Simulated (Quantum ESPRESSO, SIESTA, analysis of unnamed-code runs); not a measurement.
## Ti_Zr in ZrO2 (P2_1/c): levels and formation energies (SIESTA)

Question: at which Fermi levels does Ti_Zr in ZrO2 (P2_1/c) change its charge? Model: a cell of 96 host atoms with 1 Zr taken out and 1 Ti put in.

Method: SIESTA numerical-orbital DFT, PBEsol, DZP basis, PseudoDojo 0.4.1 potentials converted to PSML; charged supercells in a uniform background, point-charge correction with alignment at far sites, in SIESTA 5.4.2.

**1. Set-up**

The cell holds 96 atoms: 31 Zr, 64 O and 1 Ti. Its edges and angles: a = 10.318 Å, b = 10.502 Å, c = 10.601 Å, α = 90.0°, β = 99.5°, γ = 90.0°. It derives from ZrO2 (space group P2_1/c). Nearest the centre at fractional (0.639, 0.521, 0.605): Ti88 at 0.00 Å, O90 at 2.07 Å, O24 at 2.07 Å, O68 at 2.16 Å, O77 at 2.17 Å, O91 at 2.19 Å, O93 at 2.24 Å, O58 at 2.25 Å.

Screening for the image-charge correction: ε∞ = principal values (4.97, 5.42, 5.43), ε0 = principal values (16.75, 21.22, 23.28), from a response run on this crystal (DFPT, PBEsol, Quantum ESPRESSO) at that run's own cell.

The cell's shortest repeat is 10.3 Å.

**2. The host's cell**

The cell is relaxed in the program that runs the defects, since a lattice taken from elsewhere would leave a stress that the defect's energy picks up.

host.fdf reads:

```
SystemName                      ZrO2
SystemLabel                     host
NumberOfSpecies                 2
NumberOfAtoms                   12
%block ChemicalSpeciesLabel
  1   40 Zr
  2    8 O
%endblock ChemicalSpeciesLabel
LatticeConstant                 1.0 Ang
%block LatticeVectors
     5.153987800     0.000000000     0.000000000
     0.000000000     5.228108700     0.000000000
    -0.873866000     0.000000000     5.257567800
%endblock LatticeVectors
AtomicCoordinatesFormat         Fractional
%block AtomicCoordinatesAndAtomicSpecies
     0.723690830     0.957853430     0.790402410  1
     0.723690830     0.542146570     0.290402410  1
     0.276309170     0.457853430     0.709597590  1
     0.276309170     0.042146570     0.209597590  1
     0.069208600     0.166288060     0.843828130  2
     0.069208600     0.333711940     0.343828130  2
     0.550696970     0.257420440     0.021395670  2
     0.449303030     0.757420440     0.478604330  2
     0.550696970     0.242579560     0.521395670  2
     0.449303030     0.742579560     0.978604330  2
     0.930791400     0.666288060     0.656171870  2
     0.930791400     0.833711940     0.156171870  2
%endblock AtomicCoordinatesAndAtomicSpecies
%block kgrid.MonkhorstPack
    5   0   0  0.00
    0   5   0  0.00
    0   0   4  0.00
%endblock kgrid.MonkhorstPack
XC.Functional                   GGA
XC.Authors                      PBEsol
PAO.BasisSize                   DZP
PAO.EnergyShift                 0.005 Ry
Mesh.Cutoff                     300 Ry
OccupationFunction              FD
ElectronicTemperature           0.01 eV
MaxSCFIterations                150
SCF.MustConverge                true
SCF.Mixer.Method                Pulay
SCF.Mixer.Weight                0.2
SCF.Mixer.History               10
SCF.DM.Tolerance                1.0e-4
SCF.H.Tolerance                 1.0e-3 eV
WriteForces                     true
Charge.Mulliken                 end
Diag.ParallelOverK              true
MD.TypeOfRun                    Broyden
MD.Steps                        90
MD.MaxForceTol                  0.01 eV/Ang
MD.MaxDispl                     0.15 Ang
WriteCoorStep                   true
AtomCoorFormatOut               Fractional
MD.VariableCell                 true
MD.MaxStressTol                 0.1 GPa
```

Run with:

```bash
OMP_NUM_THREADS=1 mpirun -n 4 siesta host.fdf > host.out
```

What it wrote:

```text
Version         : 5.4.2

                           ***********************
                           *  WELCOME TO SIESTA  *
                           ***********************

[...]
reinit: Reading from file host.fdf

reinit: -----------------------------------------------------------------------
reinit: System Name: ZrO2
reinit: -----------------------------------------------------------------------
reinit: System Label: host
reinit: -----------------------------------------------------------------------

initatom: Reading input for the pseudopotentials and atomic orbitals ----------
Species number:   1 Atomic number:   40 Label: Zr
Species number:   2 Atomic number:    8 Label: O

[... pseudopotential checks and orbital generation ...]

prinput: Basis input

PAO.BasisType split

%block ChemicalSpeciesLabel
    1   40 Zr                      # Species index, atomic number, species label
    2    8 O                       # Species index, atomic number, species label
%endblock ChemicalSpeciesLabel

%block PAO.Basis                 # Define Basis set
# WARNING: This information might be incomplete!
Zr                    5                    # Species label, number of l-shells
 n=4   0   1                         # n, l, Nzeta
   3.360
   1.000
 n=5   0   2                         # n, l, Nzeta
   8.496      6.198
   1.000      1.000
 n=4   1   1                         # n, l, Nzeta
   3.882
   1.000
 n=5   1   1                         # n, l, Nzeta
   8.496
   1.000
 n=4   2   2                         # n, l, Nzeta
   6.844      4.603
[...]
O                     2                    # Species label, number of l-shells
 n=2   0   2                         # n, l, Nzeta
[...]
n=2   1   2 P   1                   # n, l, Nzeta, Polarization, NzetaPol
[...]
%endblock PAO.Basis

prinput: ----------------------------------------------------------------------

coor:   Atomic-coordinates input format  =     Fractional

[...]
siesta: System type = bulk

initatomlists: Number of atoms, orbitals, and projectors:     12   180   176

[... echo of the settings ...]

siesta: k-grid: Number of k-points = 53
siesta: k-points from Monkhorst-Pack grid
siesta: k-cutoff (effective) =    10.659 Ang
siesta: k-point supercell and displacements
siesta: k-grid:     5     0     0      0.000
siesta: k-grid:     0     5     0      0.000
siesta: k-grid:     0     0     4      0.000

diag: Algorithm                                     = D&C
diag: Absolute tolerance                            =  0.100E-15
diag: Orthogonalization factor                      =  0.100E-05

superc: Internal auxiliary supercell:     5 x     5 x     5  =     125
superc: Number of atoms, orbitals, and projectors:   1500  22500  22000

                     ====================================
                        Begin Broyden opt. move =      0
[...]
scf:    2    -9115.595423    -9115.595424    -9115.595424  0.000081 -5.879306  0.001783
   scf:    3    -9115.595424    -9115.595424    -9115.595424  0.000046 -5.879381  0.000163

SCF Convergence by DM+H criterion
max |DM_out - DM_in|         :     0.0000460057
max |H_out - H_in|      (eV) :     0.0001627417
SCF cycle converged after 3 iterations

Using DM_out to compute the final energy and forces

siesta: E_KS(eV) =            -9115.5954

siesta: Atomic forces (eV/Ang):
[...]
11   -0.005346   -0.009147    0.004538
    12   -0.005296    0.009228    0.004515
   Tot   -0.000027    0.000040   -0.000006
   Max    0.009228
   Res    0.004559    sqrt( Sum f_i^2 / 3N )
   Max    0.009228    constrained

Stress tensor Voigt[x,y,z,yz,xz,xy] (kbar):        0.82        0.00        0.67        0.00       -0.49       -0.00
(Free)E + p*V (eV/cell)    -9115.6394
Target enthalpy (eV/cell)    -9115.5954

siesta: Stress tensor (static) (eV/Ang**3):
[...]
siesta: Pressure (static):         -0.49695404  kBar

siesta: Stress tensor (total) (eV/Ang**3):
[...]
siesta: Pressure (total):         -0.49695404  kBar

outcoor: Relaxed atomic coordinates (fractional):
[...]
0.27789753    0.45750695    0.70984172   1       3  Zr
    0.27789703    0.04249362    0.20984158   1       4  Zr
[...]
0.92523049    0.65481433    0.66545354   2      11  O
    0.92523030    0.84518620    0.16545361   2      12  O

outcell: Unit cell vectors (Ang):
[...]
-0.000001    5.251008    0.000002
       -0.874208    0.000002    5.227891

outcell: Cell vector modules (Ang)   :    5.159161    5.251008    5.300480
outcell: Cell angles (23,13,12) (deg):     90.0000     99.4873     90.0000
outcell: Cell volume (Ang**3)        :    141.6301

[...]
siesta: Final energy (eV):
siesta:  Band Struct. =   -2134.905396
siesta:       Kinetic =    3974.702189
siesta:       Hartree =    1640.911136
[...]
siesta:         Exch. =   -1834.688108
siesta:         Corr. =    -150.935490
[...]
siesta:   Exch.-corr. =   -1985.623598
siesta:  Ion-electron =   -7472.860586
siesta:       Ion-ion =   -5272.724566
[...]
siesta:         Total =   -9115.595424
siesta:         Fermi =      -5.879381

siesta: Stress tensor (static) (eV/Ang**3):
siesta:     0.000510   -0.000001   -0.000308
siesta:    -0.000001    0.000000    0.000001
siesta:    -0.000308    0.000001    0.000420

siesta: Constrained stress tensor (static) (eV/Ang**3):
siesta:     0.000510   -0.000001   -0.000308
siesta:    -0.000001    0.000000    0.000001
siesta:    -0.000308    0.000001    0.000420

siesta: Cell volume =        141.630136 Ang**3

siesta: Pressure (static):
siesta:                Solid            Molecule  Units
siesta:          -0.00000338         -0.00000339  Ry/Bohr**3
siesta:          -0.00031017         -0.00031096  eV/Ang**3
siesta:          -0.49695404         -0.49821948  kBar

[...]
mulliken: Qtot =       96.000

Mulliken Atomic Populations:
Atom #   charge [q] valence [e]  Species
     1     1.522224   10.477776  Zr
     2     1.522224   10.477776  Zr
     3     1.522222   10.477778  Zr
     4     1.522224   10.477776  Zr
     5    -0.706524    6.706524  O
     6    -0.706524    6.706524  O
     7    -0.815701    6.815701  O
[...]
11    -0.706524    6.706524  O
    12    -0.706524    6.706524  O
 Total     0.000000

Job completed
```

Wall time 3.5 min (4 MPI ranks of Arm Neoverse V2, shared host); peak memory 0.93 GiB.

The volume went from 141.67 to 141.63 Å³ (0.0 %) in 27 steps.

The relaxation ends with a largest force of 0.012 eV/Å.

**3. Is the host at rest in this supercell?**

The defect-free supercell is relaxed from atoms displaced by 0.05 Å at random. If the crystal tilts or distorts on its own, that energy would otherwise be counted to the defect.

host.fdf reads:

```
SystemName                      ZrO2
SystemLabel                     host
NumberOfSpecies                 2
NumberOfAtoms                   96
%block ChemicalSpeciesLabel
  1   40 Zr
  2    8 O
%endblock ChemicalSpeciesLabel
LatticeConstant                 1.0 Ang
%block LatticeVectors
    10.318322000    -0.000002000     0.001048000
    -0.000002000    10.502016000     0.000004000
    -1.748416000     0.000004000    10.455782000
%endblock LatticeVectors
AtomicCoordinatesFormat         Fractional
%block AtomicCoordinatesAndAtomicSpecies
     0.362132203     0.481558795     0.391585582  1
     0.358410576     0.270913528     0.140691759  1
     0.139398868     0.228797747     0.350296596  1
     0.139394441     0.022997199     0.109357633  1
[... 86 atom lines left out ...]
     0.776369323     0.631337988     0.512798705  2
     0.719756105     0.880100787     0.743140917  2
     0.775666637     0.625592997     0.757487793  2
     0.726625082     0.870932812     0.995653048  2
     0.961323757     0.825713332     0.828289620  2
     0.960001877     0.918621715     0.582995311  2
%endblock AtomicCoordinatesAndAtomicSpecies
%block kgrid.MonkhorstPack
    1   0   0  0.25
    0   1   0  0.25
    0   0   1  0.25
%endblock kgrid.MonkhorstPack
XC.Functional                   GGA
XC.Authors                      PBEsol
PAO.BasisSize                   DZP
PAO.EnergyShift                 0.005 Ry
Mesh.Cutoff                     300 Ry
OccupationFunction              FD
ElectronicTemperature           0.01 eV
MaxSCFIterations                150
SCF.MustConverge                true
SCF.Mixer.Method                Pulay
SCF.Mixer.Weight                0.2
SCF.Mixer.History               10
SCF.DM.Tolerance                3.0e-4
SCF.H.Tolerance                 3.0e-3 eV
WriteForces                     true
Charge.Mulliken                 end
MD.TypeOfRun                    Broyden
MD.Steps                        90
MD.MaxForceTol                  0.02 eV/Ang
MD.MaxDispl                     0.15 Ang
WriteCoorStep                   true
AtomCoorFormatOut               Fractional
```

What it wrote:

```text
Version         : 5.4.2

                           ***********************
                           *  WELCOME TO SIESTA  *
                           ***********************

[...]
reinit: Reading from file host.fdf

reinit: -----------------------------------------------------------------------
reinit: System Name: ZrO2
reinit: -----------------------------------------------------------------------
reinit: System Label: host
reinit: -----------------------------------------------------------------------

initatom: Reading input for the pseudopotentials and atomic orbitals ----------
Species number:   1 Atomic number:   40 Label: Zr
Species number:   2 Atomic number:    8 Label: O

[... pseudopotential checks and orbital generation ...]

prinput: Basis input

PAO.BasisType split

%block ChemicalSpeciesLabel
    1   40 Zr                      # Species index, atomic number, species label
    2    8 O                       # Species index, atomic number, species label
%endblock ChemicalSpeciesLabel

%block PAO.Basis                 # Define Basis set
# WARNING: This information might be incomplete!
[...]
siesta:         Exch. =  -14677.190933
siesta:         Corr. =   -1207.463464
[...]
siesta:   Exch.-corr. =  -15884.654396
siesta:  Ion-electron =  -59771.579872
siesta:       Ion-ion =  -42186.947332
[...]
siesta:         Total =  -72924.778571
siesta:         Fermi =      -5.872371

siesta: Stress tensor (static) (eV/Ang**3):
siesta:     0.001029    0.000049   -0.000441
siesta:     0.000049    0.000155   -0.000172
siesta:    -0.000441   -0.000172    0.001418

siesta: Cell volume =       1133.041059 Ang**3

siesta: Pressure (static):
siesta:                Solid            Molecule  Units
siesta:          -0.00000945         -0.00000932  Ry/Bohr**3
siesta:          -0.00086736         -0.00085572  eV/Ang**3
siesta:          -1.38966745         -1.37102196  kBar

[...]
mulliken: Qtot =      768.000

Mulliken Atomic Populations:
Atom #   charge [q] valence [e]  Species
     1     1.522258   10.477742  Zr
     2     1.522346   10.477654  Zr
     3     1.521993   10.478007  Zr
[...]
5    -0.706556    6.706556  O
     6    -0.706792    6.706792  O
     7    -0.815682    6.815682  O
[...]
87     1.522349   10.477651  Zr
    88     1.522382   10.477618  Zr
[...]
95    -0.706749    6.706749  O
    96    -0.706680    6.706680  O
 Total    -0.000000

Job completed
```

The job ended after 14 min (4 MPI ranks; peak memory 2.4 GiB).

After 12 steps the atoms stand at most 0.02 Å from their symmetric sites, so the symmetric structure holds.

**4. Band edges**

Levels are counted from the valence top, which comes from the unit cell, dense mesh; the energy of the host comes from the defect-free supercell at the defects' own k-points, so that the host's part of the sampling error cancels.

host.fdf reads:

```
SystemName                      ZrO2
SystemLabel                     host
NumberOfSpecies                 2
NumberOfAtoms                   12
%block ChemicalSpeciesLabel
  1   40 Zr
  2    8 O
%endblock ChemicalSpeciesLabel
LatticeConstant                 1.0 Ang
%block LatticeVectors
     5.159161000    -0.000001000     0.000524000
    -0.000001000     5.251008000     0.000002000
    -0.874208000     0.000002000     5.227891000
%endblock LatticeVectors
AtomicCoordinatesFormat         Fractional
%block AtomicCoordinatesAndAtomicSpecies
     0.722101366     0.957508947     0.790158920  1
     0.722102136     0.542493202     0.290158217  1
     0.277897476     0.457506989     0.709841783  1
     0.277896987     0.042493529     0.209841655  1
     0.074768961     0.154814734     0.834546189  2
     0.074769196     0.345186563     0.334546212  2
     0.552396510     0.258023130     0.017318844  2
     0.447602959     0.758023123     0.482681437  2
     0.552396298     0.241977448     0.517318754  2
     0.447602941     0.741977442     0.982681347  2
     0.925230578     0.654814389     0.665453597  2
     0.925230231     0.845186218     0.165453620  2
%endblock AtomicCoordinatesAndAtomicSpecies
%block kgrid.MonkhorstPack
    6   0   0  0.00
    0   6   0  0.00
    0   0   6  0.00
%endblock kgrid.MonkhorstPack
XC.Functional                   GGA
XC.Authors                      PBEsol
PAO.BasisSize                   DZP
PAO.EnergyShift                 0.005 Ry
Mesh.Cutoff                     300 Ry
OccupationFunction              FD
ElectronicTemperature           0.01 eV
MaxSCFIterations                150
SCF.MustConverge                true
SCF.Mixer.Method                Pulay
SCF.Mixer.Weight                0.2
SCF.Mixer.History               10
SCF.DM.Tolerance                1.0e-4
SCF.H.Tolerance                 1.0e-3 eV
WriteForces                     true
Charge.Mulliken                 end
```

Run with:

```bash
OMP_NUM_THREADS=1 siesta host.fdf > host.out
```

What it wrote:

```text
Version         : 5.4.2

                           ***********************
                           *  WELCOME TO SIESTA  *
                           ***********************

[...]
reinit: Reading from file host.fdf

reinit: -----------------------------------------------------------------------
reinit: System Name: ZrO2
reinit: -----------------------------------------------------------------------
reinit: System Label: host
reinit: -----------------------------------------------------------------------

initatom: Reading input for the pseudopotentials and atomic orbitals ----------
Species number:   1 Atomic number:   40 Label: Zr
Species number:   2 Atomic number:    8 Label: O

[... pseudopotential checks and orbital generation ...]

prinput: Basis input

PAO.BasisType split

%block ChemicalSpeciesLabel
    1   40 Zr                      # Species index, atomic number, species label
    2    8 O                       # Species index, atomic number, species label
%endblock ChemicalSpeciesLabel

%block PAO.Basis                 # Define Basis set
# WARNING: This information might be incomplete!
[...]
siesta:       Hartree =    1640.907803
siesta:         Exch. =   -1834.687197
siesta:         Corr. =    -150.935496
siesta:   Exch.-corr. =   -1985.622693
siesta:  Ion-electron =   -7472.853364
siesta:       Ion-ion =   -5272.724637
siesta:         Total =   -9115.595421
siesta:         Fermi =      -5.909831
[...]
siesta: Stress tensor (static) (eV/Ang**3):
siesta:     0.000509   -0.000001   -0.000307
siesta:    -0.000001   -0.000001    0.000001
siesta:    -0.000307    0.000001    0.000420
[...]
siesta: Cell volume =        141.630132 Ang**3
[...]
siesta: Pressure (static):
siesta:                Solid            Molecule  Units
siesta:          -0.00000337         -0.00000337  Ry/Bohr**3
siesta:          -0.00030923         -0.00030972  eV/Ang**3
siesta:          -0.49543609         -0.49623098  kBar
[...]
mulliken: Qtot =       96.000

Mulliken Atomic Populations:
Atom #   charge [q] valence [e]  Species
     1     1.522189   10.477811  Zr
     2     1.522188   10.477812  Zr
     3     1.522188   10.477812  Zr
     4     1.522189   10.477811  Zr
     5    -0.706520    6.706520  O
     6    -0.706519    6.706519  O
     7    -0.815670    6.815670  O
[...]
11    -0.706520    6.706520  O
    12    -0.706519    6.706519  O
 Total     0.000000

Job completed
```

The job ended after 91 s (1 MPI rank; peak memory 0.35 GiB).

The gap at this level is 3.29 eV.

Test of the sampling: at one point at (¼, ¼, ¼) the host's energy lies under 1 meV an atom below its value on the primitive cell's dense mesh, close enough for the relaxations.

(Continued in part 2 of 2.)

[Logs are printed without paths, hosts, clocks, repeated set-up lines and the standing remarks that a program may print on its own settings, such as how far it seeks lower states.]

[Hosts, paths, dates, database ids (printed as entryN), source tags and the programs' standing remarks are cut or masked in the printed files.]

[For some hosts the program warned that the k-mesh of the response run may be too coarse for force constants and the static dielectric constant; such warnings are not shown here.]

[Charge tables in the logs are Mulliken or Hirshfeld populations, whose sizes and signs can differ; where basis functions stand at a vacancy, SIESTA counts their charge against the missing atom's valence.]

[In relaxation paths of CP2K, step 0 can be the structure after the first move, since the trajectory file begins there, and the last row can be the final structure solved once more.]

[This study's Quantum ESPRESSO runs used version 7.5.]
